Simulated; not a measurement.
# Au_Al in AlN (F-43m), charge −1, part 2 of 2

How does the lattice of AlN (F-43m) respond to Au_Al at charge −1, and which states lie at the filling edge? The model is a cell of 54 host atoms with 1 Al taken out and 1 Au put in.

Plane-wave PAW DFT, r2SCAN; relaxation and single points of a defect supercell at fixed charge in a uniform background.

So far: Set-up; Relaxation, r2SCAN.

## (3) Single point on the relaxed structure

Level of this step: plane-wave PAW DFT, r2SCAN; single point of a charged defect supercell on the structure relaxed with r2SCAN; PAW set soft_1.

The relaxed structure is kept and the sampling changed to a 2×2×2 shifted mesh. This run also reports how far each state near the gap is spread, and the spin density at the nuclei.

The sampling is now a 2×2×2 shifted mesh.

qm1_M1.point/input.yaml reads:

```yaml
crystal:
  checkpoint: "../qm1_M1.relax.run"
  host: checkpoint
total_charge: -1
basis:
  ecutwfc: 500
  xc_grid: 2
hamiltonian:
  xc: r2scan
  pseudopotentials: { kind: paw, paw: { folder: soft_1 } }
kpoints:
  mp_grid: { grid: [2, 2, 2], shift: [0.5, 0.5, 0.5] }
magnetization:
  spin_polarized: true
  initial_magnetization: 1
  spin_locking: { lock_magnetization: hard }
scf:
  occupations: { method: fermi_dirac, width: 0.01 }
  max_iter: 100
output:
  forces: true
  eigenvalues: true
  charged_corrections:
    epsilon: 4.64
    static_epsilon: 8.51
    defect_position: [0.333333, 0.666667, 0.666667]
  eigenstates: { localisation: true }
  populations: true
  efg: {}
checkpoint:
  read: "../qm1_M1.relax.run"
  write: "../qm1_M1.point.run"
  compress: false
  write_wavefunctions: false
  write_every: 100000
```

Run with:

```sh
$ dft run input.yaml --threads 4 --pin off --max-ram 7536MiB --backend cpu --events-out ev --progress --plain --runs-dir out
```

Numbers of over 12 decimals in the logs are rounded to 6 here.

Output:

```text
[...]
crystal.checkpoint: the structure is that of <dir>, a `relax` run, at its step 15: its result, under r2scan at a charge of -1 e; 54 atoms read, 0 with a starting moment; crystal.structure_sha256 for this input is
Au: output.efg is read without spin–orbit coupling, which moves field gradients at and beside such atoms by some per cent and up to a factor of two; PAW files take it under magnetization.noncollinear and magnetization.spin_orbit
[...]
Crystal: 54 atoms, lattice volume = 563.102 Å³
Basis set: ecut = 500 eV, 14331 PW (Γ), exchange–correlation on 144×144×144 points (8 copies of the dense FFT grid, shifted against one another)
Bands: 171, of which v1, the nominal top of the filled ones, is band 117 counted from 1 (116 counted from 0)
Symmetry: 1 space group operations
[...]
k-points: 4 of 8 (time reversal used)
[...]
Stability of the state it starts from, as read at its close in the collinear treatment: not read, because the mixer in use, unlike msr1, does not test its closes by its own steps (another_mixer); its run was given moments
Starting moments: Σ|m| = 1 μB on 54 of 54 sites; this step starts from the density that it was given
[...]
SCF iter   1: F=—  HF=-37675.454271 eV  |F-HF|=—  |Δ(HF+E_count)|=         —  Δρ=3.92e-3 (↑1.78e-3 ↓3.92e-3)  dr2=1.43e-1  dr2_τ=3.04e-3  dr2_m=1.57e-2  M=1.000 μB ∫|m|=1.166 μB  β_m=1.20  ethr=5.97e-5  ⟨swp⟩=9.2  Hψ=8992  notcnv=0  defer=3
[...]
spin=Collinear: Kerker preconditioning applied to the charge; magnetization (m = ρ↑ − ρ↓) channel mixes plain (no charge-response kernel on spin).
SCF iter   2: F=—  HF=-37675.460693 eV  |F-HF|=—  |Δ(HF+E_count)|=   6.42e-3  Δρ=3.30e-3 (↑1.56e-3 ↓3.30e-3)  dr2=1.35e-1  dr2_τ=7.59e-4  dr2_m=5.81e-3  M=1.000 μB ∫|m|=1.146 μB  β_m=1.20  ethr=5.97e-5  ⟨swp⟩=2.8  Hψ=2610  notcnv=0  defer=2  κ⁻¹=1.0e0(r=1)
[...]
SCF iter  29: F=-37675.449385 eV  HF=-37675.449385 eV  |F-HF|=1.07e-8  |Δ(HF+E_count)|=   5.90e-9  Δρ=7.10e-7 (↑6.37e-7 ↓7.10e-7)  dr2=1.65e-8  dr2_τ=4.48e-11  dr2_m=1.28e-10  M=1.000 μB ∫|m|=1.140 μB  ethr=1.35e-11  ⟨swp⟩=3.5  Hψ=3272  notcnv=0
SCF 1 converged in 29 iterations: F = -37675.449385 eV  dr2 = 1.65e-8
[...]
at 2 of the mixer's solves, the last at iteration 11, it left a direction of its history that read negative out of its fit and stepped the other way along it
this state was not tested for a lower state beside it, because the mixer in use, unlike msr1, does not test its closes by its own steps (another_mixer; see scf.mixing.algorithm and scf.lower_state_search)
SCF converged after 29 iterations
Magnetization: 1.0000 μB (117.0000 up, 116.0000 down)
Absolute magnetization: 1.1420 μB (∫|ρ↑−ρ↓|, with the PAW one-centre terms)
[...]
Per-site moments (μB) at R_I (Å): [(2.2524338384937333e-5, 0.777742), (-9.713557043771517e-5, 0.780206), (-6.6579255089769416e-6, 0.779882), [... 51 left out ...]
Free energy (F): -37675.449385 eV
[...]
Internal energy: -37675.445099 eV  (E = F + TS)
E sigma→0 (E₀):  -37675.447242 eV
Entropy (-TS):   -0.004286 eV (-0.079 meV/atom)
Fermi energy:    8.847298 (↑ 10.096775, ↓ 8.847298) eV
[...]
--- Forces (eV/Å), atoms counted from 1 ---
  atom   1  Al     0.01825715     0.08043726    -0.00551388
  atom   2  N     -0.04461392    -0.04520065    -0.00937585
  [... 15 atoms left out ...]
  atom  18  N      0.09008065     0.19148277    -0.13283863
  [... 4 atoms left out ...]
  atom  23  Al     0.08717332     0.03348270     0.08962200
  [... 1 atom left out ...]
  atom  25  Al     0.33096278     0.10954984    -0.09711584
  [... 3 atoms left out ...]
  atom  29  Al    -0.09183496    -0.24298120    -0.09305843
  atom  30  N      0.10863323    -0.12522324     0.09949505
  [... 3 atoms left out ...]
  atom  34  N     -0.13259916     0.18452973     0.10181309
  atom  35  Au    -0.14086059     0.09881718    -0.15365534
  atom  36  N     -0.07786654    -0.11519446    -0.07419847
  [... 10 atoms left out ...]
  atom  47  Al    -0.09489487     0.10889357     0.33514930
  [... 3 atoms left out ...]
  atom  51  Al     0.12370021    -0.21249861     0.01403245
  [... 3 atoms left out ...]
  max |Σ_I F_I| component: 1.10e-2 eV/Å
--- PAW observables at the nuclei: V_zz in 10²¹ V/m², potentials from the cell's mean, atoms counted from 1 ---
  [... 34 lines on atoms farther from the defect left out ...]
  atom  18  N  V_zz =    +4.891859   η = 0.1140   by run symmetry: allowed
            electrostatic potential = -517.145328 V   contact ρ = 1412.132646 e/Å³   contact ρ_s (e/Å³): all electrons +0.231105, valence +0.461992
  [... 8 lines on atoms farther from the defect left out ...]
  atom  23  Al V_zz =    -1.512166   η = 0.0929   by run symmetry: allowed
[...]
atom  25  Al V_zz =    -1.378160   η = 0.3726   by run symmetry: allowed
[...]
atom  29  Al V_zz =    -1.358381   η = 0.4186   by run symmetry: allowed
[...]
atom  30  N  V_zz =    +3.562899   η = 0.1210   by run symmetry: allowed
[...]
atom  34  N  V_zz =    +4.787152   η = 0.1184   by run symmetry: allowed
[...]
atom  35  Au V_zz =   -28.505081   η = 0.1996   by run symmetry: allowed
[...]
atom  36  N  V_zz =    +2.266862   η = 0.1397   by run symmetry: allowed
[...]
atom  47  Al V_zz =    -1.377260   η = 0.3633   by run symmetry: allowed
[...]
atom  51  Al V_zz =    -1.038854   η = 0.3532   by run symmetry: allowed
[...]
--- Charged-cell corrections in eV (Makov–Payne, q = -1.000 e, ε = 4.640 of the electrons, 8.510 with the ions) ---
[...]
E_corr1          = +0.542727  (monopole, q²α_M/2εL)
  F Makov-Payne    = n/a  (the rows are of the electrons' constant alone; dft place-levels tells what screens the charge)
[...]
--- Band table (eV; the first three rows and the last of 8) ---
[...]
[... further k-points left out ...]
--- Löwdin populations: 54 sites ---
  site symbol       q [e]    m [muB]
     0     Al      1.8958    -0.0001
     1      N      6.0526    -0.0001
  [... 15 atoms left out ...]
    17      N      6.0063     0.2327
  [... 4 atoms left out ...]
    22     Al      1.9265     0.0009
  [... 1 atom left out ...]
    24     Al      1.9172    -0.0038
  [... 3 atoms left out ...]
    28     Al      1.9106    -0.0040
    29      N      6.0490     0.1607
  [... 3 atoms left out ...]
    33      N      6.0094     0.2245
    34     Au     18.0263     0.2341
    35      N      6.0799     0.0212
  [... 10 atoms left out ...]
    46     Al      1.9172    -0.0037
  [... 3 atoms left out ...]
    50     Al      1.9219    -0.0029
  [... 3 atoms left out ...]
  spilling = 0.008215 (of n_electrons = 233.000000)
```

Run time: 2.9 min. Hardware: 4 threads of Arm Neoverse V2, shared host; peak memory 3.1 GiB; 11 min of CPU time.

Reading the cycles: dr2 is the Hartree energy of the density residual (eV), the measure of convergence; HF is the Harris–Foulkes estimate of the energy, which meets the free energy F at convergence.

Under r2SCAN at a 2×2×2 shifted mesh the largest force component on this structure is 0.34 eV/Å, so it isn't at rest in these settings.

From eigenstates.tsv, first k-point; energies on the run's zero. The participation number counts the atoms that a state is spread over, of 54; bands count from 0.

```tsv
spin	band	energy (eV)	occupation	participation	largest share on	share
down	109	6.762	1.00	23.0	N50	0.09
down	110	6.918	1.00	30.5	N40	0.06
down	111	6.922	1.00	29.5	N44	0.06
down	112	7.104	1.00	10.9	Au35	0.21
down	113	7.120	1.00	10.2	Au35	0.22
down	114	8.543	1.00	5.4	Au35	0.32
down	115	8.868	0.11	5.7	N30	0.28
down	116	9.055	0.00	5.7	Au35	0.30
down	117	12.135	0.00	43.4	Au35	0.06
down	118	12.307	0.00	49.7	N10	0.03
down	119	12.386	0.00	46.9	Al9	0.04
up	111	6.905	1.00	27.8	N44	0.07
up	112	7.023	1.00	12.1	Au35	0.19
up	113	7.059	1.00	10.7	Au35	0.21
up	114	8.425	1.00	6.5	Au35	0.30
up	115	8.458	1.00	5.9	Au35	0.29
up	116	8.476	1.00	5.8	Au35	0.29
up	117	12.043	0.00	33.8	Au35	0.09
up	118	12.287	0.00	47.8	N10	0.03
up	119	12.378	0.00	46.9	Al9	0.04
up	120	12.382	0.00	46.9	Al9	0.03
up	121	13.074	0.00	44.2	Al15	0.04
```

Löwdin populations of the atoms near the centre, and their excess over far atoms of the same element, which can also hold differences between inequivalent host sites (the log counts sites from 0):

```tsv
atom	distance from the centre (Å)	electrons	excess
Au35	0.10	18.026	-
N30	2.15	6.049	-0.009
N34	2.16	6.009	-0.049
N18	2.16	6.006	-0.052
N36	2.22	6.080	0.022
Al47	3.09	1.917	0.021
Al51	3.09	1.922	0.026
Al29	3.09	1.911	0.014
```

The largest moments in the atoms' spheres: Au35 0.21, N18 0.15, N34 0.15, N30 0.11, N50 0.03, N42 0.02 μB.

Contact couplings A = (2/3) μ0 ge μB gN μN ρs / (2S h), for each element's most abundant magnetic isotope:

```tsv
atom	isotope	distance from the centre (Å)	contact spin density (e/Å³)	A (MHz)
Au35	197Au	0.10	-6.04	-69.5
N18	14N	2.16	0.231	11.1
Al13	27Al	3.10	-0.0640	-11.1
Al5	27Al	3.11	-0.0618	-10.7
N34	14N	2.16	0.221	10.6
Al51	27Al	3.09	-0.0613	-10.6
Al21	27Al	3.10	-0.0577	-10.0
N30	14N	2.15	0.156	7.5
Al17	27Al	3.12	-0.0416	-7.2
Al47	27Al	3.09	-0.0407	-7.0
```

From the caveats of place-levels on the r2SCAN run of this state at a 2×2×2 shifted mesh, each cut to its opening words:

- charge −1 (1 μB): its alignment with the host at atomic sites is doubtful: the mean over the far sites moves by +0.2755 eV from their farther parts to their nearer, more than [...]
- charge −1 (1 μB): the host's ions (past the first shell or, of a walk that freed a part, those that it held) aren't shown at rest: they stand up to 0.034 Å off their sites, 0.50 [...]
- charge −1 (1 μB): flagged: stability check not made

## (4) Outcome

| Property | Result |
| --- | --- |
| charge | −1 |
| total moment | 1.00 μB, locked in the input |
| energy gained in the first finished relaxation of this state as set up | 5.73 eV, from the randomly displaced start |
| largest displacement from the ideal sites | 0.33 Å |
| neighbours of Au35 | N 2.14, N 2.16, N 2.16, N 2.23, Al 3.00, Al 3.05, Al 3.05, Al 3.07, Al 3.07, Al 3.09, Al 3.09 Å |
| correction by place-levels, image charge and alignment (r2SCAN) | -0.18 eV |
| move of Au35 off its site | 0.10 Å |
| states at the filling edge | filled in part |
| largest moment in an atom's sphere | 0.21 μB on Au35 |

In words: At charge −1 the cell relaxes by 5.73 eV from its start (a figure that depends in part on that start) in its first finished relaxation; after the last one (r2SCAN) atoms stand up to 0.33 Å from the ideal sites. place-levels (r2SCAN) holds charge −1 at 1 μB, and puts (0/−1) at 1.77 eV and (−1/−2) at 2.58 eV above the valence top, with a gap of 3.92 eV. The energy fell by 5.728 eV from the randomly displaced start; against the sites as typed, N36 ends farthest off, by 0.33 Å, once the mean shift is taken out. Against a neutral run at the same places, place-levels reads the difference in charge as narrow (1.17 Å where it is widest against the cell, wide from 1.31 Å); the carrier so read can be that of either run. Under r2SCAN at a 2×2×2 shifted mesh, some levels at the filling edge are filled in part, under a smearing of 0.01 eV. What this leaves open: r2SCAN makes the gap too small and tends to spread out bound carriers; spin–orbit coupling, which can matter with heavy atoms, is left out; force components of up to 0.34 eV/Å remain in a run at the final settings.

[Logs are printed without paths, hosts, clocks, repeated set-up lines and the standing remarks that a program may print on its own settings, such as how far it seeks lower states.]

[Hosts, paths, dates, database ids (printed as entryN), source tags and the programs' standing remarks are cut or masked in the printed files.]

[A defect's name tells the site on which it was built; relaxed atoms can leave that site.]

[For some hosts the program warned that the k-mesh of the response run may be too coarse for force constants and the static dielectric constant; such warnings are not shown here.]
